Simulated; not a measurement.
# C_N in AlN (P6_3mc), charge +1, part 2 of 3

How does the lattice of AlN (P6_3mc) respond to C_N at charge +1, and which states lie at the filling edge? The model is a cell of 72 host atoms with 1 N taken out and 1 C put in.

Plane-wave PAW DFT, r2SCAN; relaxation and single points of a defect supercell at fixed charge in a uniform background.

So far: The structure; Relaxing the atoms, r2SCAN.

### Step 2. Relaxing the atoms, r2SCAN (continued)

Level of this step: plane-wave PAW DFT, r2SCAN; relaxation of all atoms of a defect supercell at fixed charge in a uniform background.

Relaxation path:

| step | energy less that of the first step (eV) | largest force component (eV/Å) |
| --- | --- | --- |
| 1 | 0.0000 | 2.0030 |
| 2 | -1.5162 | 1.4981 |
| 3 | -2.0675 | 0.9934 |
| 4 | -2.1181 | 0.7658 |
| 5 | -2.1920 | 0.0853 |
| 6 | -2.1936 | 0.0242 |
| 7 | -2.1938 | 0.0123 |

The atoms that moved most (Å, from the sites as typed, ahead of the random displacement, the mean shift of all atoms taken out):

| atom | dx | dy | dz | length |
| --- | --- | --- | --- | --- |
| Al33 | 0.011 | -0.011 | -0.162 | 0.162 |
| Al58 | 0.086 | 0.102 | 0.028 | 0.136 |
| Al26 | -0.046 | -0.124 | 0.023 | 0.134 |
| Al34 | -0.107 | 0.059 | 0.043 | 0.129 |
| C35 | 0.052 | -0.023 | 0.043 | 0.072 |
| N67 | 0.008 | 0.046 | -0.008 | 0.048 |
| N3 | -0.036 | -0.029 | -0.010 | 0.047 |
| Al30 | 0.000 | -0.016 | -0.024 | 0.029 |

The largest force component ends at 0.0123 eV/Å, within the tolerance of 0.02 eV/Å. The energy fell by 2.19 eV, counted from the randomly displaced start.

Neighbours of C35 at the end:

| atom | distance (Å) |
| --- | --- |
| Al58 | 1.973 |
| Al26 | 1.980 |
| Al34 | 2.058 |
| Al33 | 2.105 |
| Al37 | 3.032 |
| N32 | 3.034 |
| N64 | 3.035 |
| N59 | 3.057 |
| N27 | 3.061 |
| N40 | 3.069 |
| N60 | 3.103 |
| N28 | 3.113 |

### Step 3. Levels and charges at this geometry

Defect states can disperse in a cell of this size, so the energy is taken again at a 2×2×2 shifted mesh, on the relaxed structure. This run also reports how far each state near the gap is spread, and the spin density at the nuclei.

The sampling is now a 2×2×2 shifted mesh.

Contents of qp1_M2.point/input.yaml:

```yaml
crystal:
  checkpoint: "../qp1_M2.relax.run"
  host: checkpoint
total_charge: 1
basis:
  ecutwfc: 500
  xc_grid: 2
hamiltonian:
  xc: r2scan
kpoints:
  mp_grid: { grid: [2, 2, 2], shift: [0.5, 0.5, 0.5] }
magnetization:
  spin_polarized: true
  initial_magnetization: 2
  spin_locking: { lock_magnetization: hard }
scf:
  occupations: { method: fermi_dirac, width: 0.01 }
  max_iter: 100
output:
  forces: true
  eigenvalues: true
  charged_corrections:
    epsilon: [4.48, 4.48, 4.71]
    static_epsilon: [8.13, 8.13, 9.66]
    defect_position: [0.555556, 0.444444, 0.440398]
  eigenstates: { localisation: true }
  populations: true
  efg: {}
checkpoint:
  read: "../qp1_M2.relax.run"
  write: "../qp1_M2.point.run"
  compress: false
  write_wavefunctions: false
  write_every: 100000
```

Command:

```
dft run input.yaml --threads 4 --pin off --max-ram 7536MiB --backend cpu --events-out ev --progress --plain --runs-dir out
```

Numbers of over 12 decimals in the logs are rounded to 6 here.

Output:

```text
[...]
crystal.checkpoint: the structure is that of <dir>, a `relax` run, at its step 7: its result, under r2scan at a charge of 1 e; 72 atoms read, 0 with a starting moment; crystal.structure_sha256 for this input is
[...]
Crystal: 72 atoms, lattice volume = 749.039 Å³
Basis set: ecut = 500 eV, 18913 PW (Γ), exchange–correlation on 144×144×150 points (8 copies of the dense FFT grid, shifted against one another)
Bands: 216, of which v1, the nominal top of the filled ones, is band 143 counted from 1 (142 counted from 0)
Symmetry: 1 space group operations
[...]
k-points: 4 of 8 (time reversal used)
[...]
Stability of the state it starts from, as read at its close in the collinear treatment: not read, because the mixer in use, unlike msr1, does not test its closes by its own steps (another_mixer); its run was given moments
Starting moments: Σ|m| = 2 μB on 72 of 72 sites; this step starts from the density that it was given
[...]
SCF iter  11: F=-33294.558323 eV  HF=-33294.558323 eV  |F-HF|=1.84e-9  |Δ(HF+E_count)|=   6.24e-9  Δρ=9.98e-7 (↑5.57e-7 ↓9.98e-7)  dr2=9.33e-9  dr2_τ=8.13e-11  dr2_m=1.31e-9  M=2.000 μB ∫|m|=2.208 μB  ethr=9.75e-12  ⟨swp⟩=3.5  Hψ=4009  notcnv=0
SCF 1 converged in 11 iterations: F = -33294.558323 eV  dr2 = 9.33e-9
[...]
this state was not tested for a lower state beside it, because the mixer in use, unlike msr1, does not test its closes by its own steps (another_mixer; see scf.mixing.algorithm and scf.lower_state_search)
SCF converged after 11 iterations
Magnetization: 2.0000 μB (144.0000 up, 142.0000 down)
Absolute magnetization: 2.2122 μB (∫|ρ↑−ρ↓|, with the PAW one-centre terms)
[...]
Per-site moments (μB) at R_I (Å): [(-0.000131535, 0.775597), (-7.034909163096142e-5, 0.776674), (-0.00305669, 0.762018), [... 69 left out ...]
Free energy (F): -33294.558323 eV
[...]
Internal energy: -33294.558323 eV  (E = F + TS)
E sigma→0 (E₀):  -33294.558323 eV
Fermi energy:    7.374125 (↑ 9.642693, ↓ 7.374125) eV
[...]
--- Forces (eV/Å), atoms counted from 1 ---
  atom   1  Al     0.02198514    -0.02062071    -0.02048134
  atom   2  Al    -0.02899255     0.01502089    -0.02565042
  [... 23 atoms left out ...]
  atom  26  Al    -0.03882387    -0.00181844    -0.02266453
  [... 5 atoms left out ...]
  atom  32  N     -0.03105848     0.03681355     0.03111527
  atom  33  Al     0.04579300    -0.01392904    -0.06111530
  atom  34  Al    -0.04996687     0.02983729    -0.02657530
  atom  35  C      0.04617424    -0.01919211     0.03617807
  atom  36  N     -0.03421151     0.01535277     0.03496512
  atom  37  Al     0.03173155    -0.02240694    -0.01849919
  [... 2 atoms left out ...]
  atom  40  N     -0.03016259     0.01933473     0.01144996
  [... 17 atoms left out ...]
  atom  58  Al    -0.01565119     0.02425935    -0.02970968
  [... 5 atoms left out ...]
  atom  64  N     -0.04921334     0.01048018     0.02280892
  [... 8 atoms left out ...]
  max |Σ_I F_I| component: 5.27e-2 eV/Å
--- PAW observables at the nuclei: V_zz in 10²¹ V/m², potentials from the cell's mean, atoms counted from 1 ---
  [... 50 lines on atoms farther from the defect left out ...]
  atom  26  Al V_zz =    -1.405714   η = 0.8667   by run symmetry: allowed
            electrostatic potential = -1231.038429 V   contact ρ = 10064.246352 e/Å³   contact ρ_s (e/Å³): all electrons -0.213807, valence -0.214117
  [... 10 lines on atoms farther from the defect left out ...]
  atom  32  N  V_zz =    +0.596546   η = 0.6859   by run symmetry: allowed
[...]
atom  33  Al V_zz =    +4.796928   η = 0.0379   by run symmetry: allowed
[...]
atom  34  Al V_zz =    +3.920108   η = 0.1843   by run symmetry: allowed
[...]
atom  35  C  V_zz =    -6.151501   η = 0.0268   by run symmetry: allowed
[...]
atom  36  N  V_zz =    +0.995501   η = 0.3517   by run symmetry: allowed
[...]
atom  37  Al V_zz =    +0.578231   η = 0.5621   by run symmetry: allowed
[...]
atom  40  N  V_zz =    +1.066403   η = 0.1958   by run symmetry: allowed
[...]
atom  58  Al V_zz =    -1.245660   η = 0.7075   by run symmetry: allowed
[...]
atom  64  N  V_zz =    +0.478150   η = 0.8409   by run symmetry: allowed
[...]
F Makov-Payne    = n/a  (the rows are of the electrons' constant alone; dft place-levels tells what screens the charge)
[...]
--- Band table (eV; the first three rows and the last of 8) ---
[...]
[... further k-points left out ...]
--- Löwdin populations: 72 sites ---
  site symbol       q [e]    m [muB]
     0     Al      1.8303    -0.0013
     1     Al      1.8295    -0.0012
  [... 23 atoms left out ...]
    25     Al      1.8805    -0.0174
  [... 5 atoms left out ...]
    31      N      6.0541     0.0653
    32     Al      1.8572     0.0253
    33     Al      1.8569     0.0297
    34      C      4.7734     1.2868
    35      N      6.0550     0.0732
    36     Al      1.8328    -0.0089
  [... 2 atoms left out ...]
    39      N      6.0490     0.0854
  [... 17 atoms left out ...]
    57     Al      1.8820    -0.0210
  [... 5 atoms left out ...]
    63      N      6.0567     0.0588
  [... 8 atoms left out ...]
  spilling = 0.008710 (of n_electrons = 286.000000)
```

Elapsed: 3.3 min, on 4 threads of Arm Neoverse V1, shared host; peak memory 4.6 GiB; 13 min of CPU time.

The column dr2 measures how far the density is from self-consistency, as an energy; F and HF (Harris–Foulkes) agree once it is small.

Under r2SCAN at a 2×2×2 shifted mesh the largest force component on this structure is 0.06 eV/Å.

From eigenstates.tsv, first k-point; energies on the run's zero. The participation number counts the atoms that a state is spread over, of 72; bands count from 0.

| spin | band | energy (eV) | occupation | participation | largest share on | share |
| --- | --- | --- | --- | --- | --- | --- |
| down | 136 | 6.320 | 1.00 | 37.4 | N63 | 0.06 |
| down | 137 | 6.421 | 1.00 | 41.0 | N39 | 0.07 |
| down | 138 | 6.496 | 1.00 | 39.3 | N23 | 0.05 |
| down | 139 | 6.549 | 1.00 | 41.1 | N12 | 0.05 |
| down | 140 | 6.638 | 1.00 | 36.5 | N55 | 0.06 |
| down | 141 | 6.810 | 1.00 | 10.6 | C35 | 0.28 |
| down | 142 | 7.731 | 0.00 | 4.0 | C35 | 0.48 |
| down | 143 | 7.857 | 0.00 | 4.2 | C35 | 0.47 |
| down | 144 | 12.839 | 0.00 | 61.1 | Al10 | 0.03 |
| down | 145 | 12.911 | 0.00 | 68.9 | Al45 | 0.02 |
| down | 146 | 13.104 | 0.00 | 67.7 | N48 | 0.02 |
| up | 138 | 6.342 | 1.00 | 41.9 | C35 | 0.04 |
| up | 139 | 6.445 | 1.00 | 25.3 | C35 | 0.15 |
| up | 140 | 6.534 | 1.00 | 44.4 | C35 | 0.04 |
| up | 141 | 6.561 | 1.00 | 38.7 | C35 | 0.05 |
| up | 142 | 6.590 | 1.00 | 33.0 | C35 | 0.08 |
| up | 143 | 6.703 | 1.00 | 43.9 | C35 | 0.05 |
| up | 144 | 12.826 | 0.00 | 60.8 | Al10 | 0.03 |
| up | 145 | 12.893 | 0.00 | 68.8 | Al45 | 0.02 |
| up | 146 | 13.076 | 0.00 | 68.1 | N48 | 0.02 |
| up | 147 | 13.132 | 0.00 | 65.1 | Al42 | 0.03 |
| up | 148 | 13.190 | 0.00 | 65.2 | Al62 | 0.03 |

Under r2SCAN at the first k-point of a 2×2×2 shifted mesh, the highest filled state is spin down, spread over 11 of 72 atoms, and the lowest empty one, 0.92 eV above it, is spin down, spread over 4 of 72 atoms.

Löwdin populations of the atoms near the centre, and their excess over far atoms of the same element, which can also hold differences between inequivalent host sites (the log counts sites from 0):

| atom | distance from the centre (Å) | electrons | excess |
| --- | --- | --- | --- |
| C35 | 0.07 | 4.773 | - |
| Al34 | 2.01 | 1.857 | 0.018 |
| Al58 | 2.01 | 1.882 | 0.043 |
| Al26 | 2.02 | 1.880 | 0.041 |
| Al33 | 2.07 | 1.857 | 0.018 |
| N36 | 3.07 | 6.055 | -0.020 |
| N40 | 3.07 | 6.049 | -0.026 |
| Al37 | 3.07 | 1.833 | -0.007 |

The largest moments in the atoms' spheres: C35 0.77, N40 0.06, N36 0.06, N32 0.05, N60 0.05, N27 0.05 μB.

Contact couplings A = (2/3) μ0 ge μB gN μN ρs / (2S h), for each element's most abundant magnetic isotope:

| atom | isotope | distance from the centre (Å) | contact spin density (e/Å³) | A (MHz) |
| --- | --- | --- | --- | --- |
| C35 | 13C | 0.07 | 0.537 | 44.7 |
| Al58 | 27Al | 2.01 | -0.236 | -20.4 |
| Al26 | 27Al | 2.02 | -0.214 | -18.5 |
| Al33 | 27Al | 2.07 | -0.0779 | -6.7 |
| Al34 | 27Al | 2.01 | 0.0680 | 5.9 |
| Al42 | 27Al | 4.78 | 0.0508 | 4.4 |
| Al10 | 27Al | 4.78 | 0.0462 | 4.0 |
| Al37 | 27Al | 3.07 | 0.0381 | 3.3 |
| N40 | 14N | 3.07 | 0.120 | 2.9 |
| N36 | 14N | 3.07 | 0.107 | 2.6 |

(Continued in part 3 of 3.)

[Logs are printed without paths, hosts, clocks, repeated set-up lines and the standing remarks that a program may print on its own settings, such as how far it seeks lower states.]

[Hosts, paths, dates, database ids (printed as entryN), source tags and the programs' standing remarks are cut or masked in the printed files.]

[A defect's name tells the site on which it was built; relaxed atoms can leave that site.]

[For some hosts the program warned that the k-mesh of the response run may be too coarse for force constants and the static dielectric constant; such warnings are not shown here.]
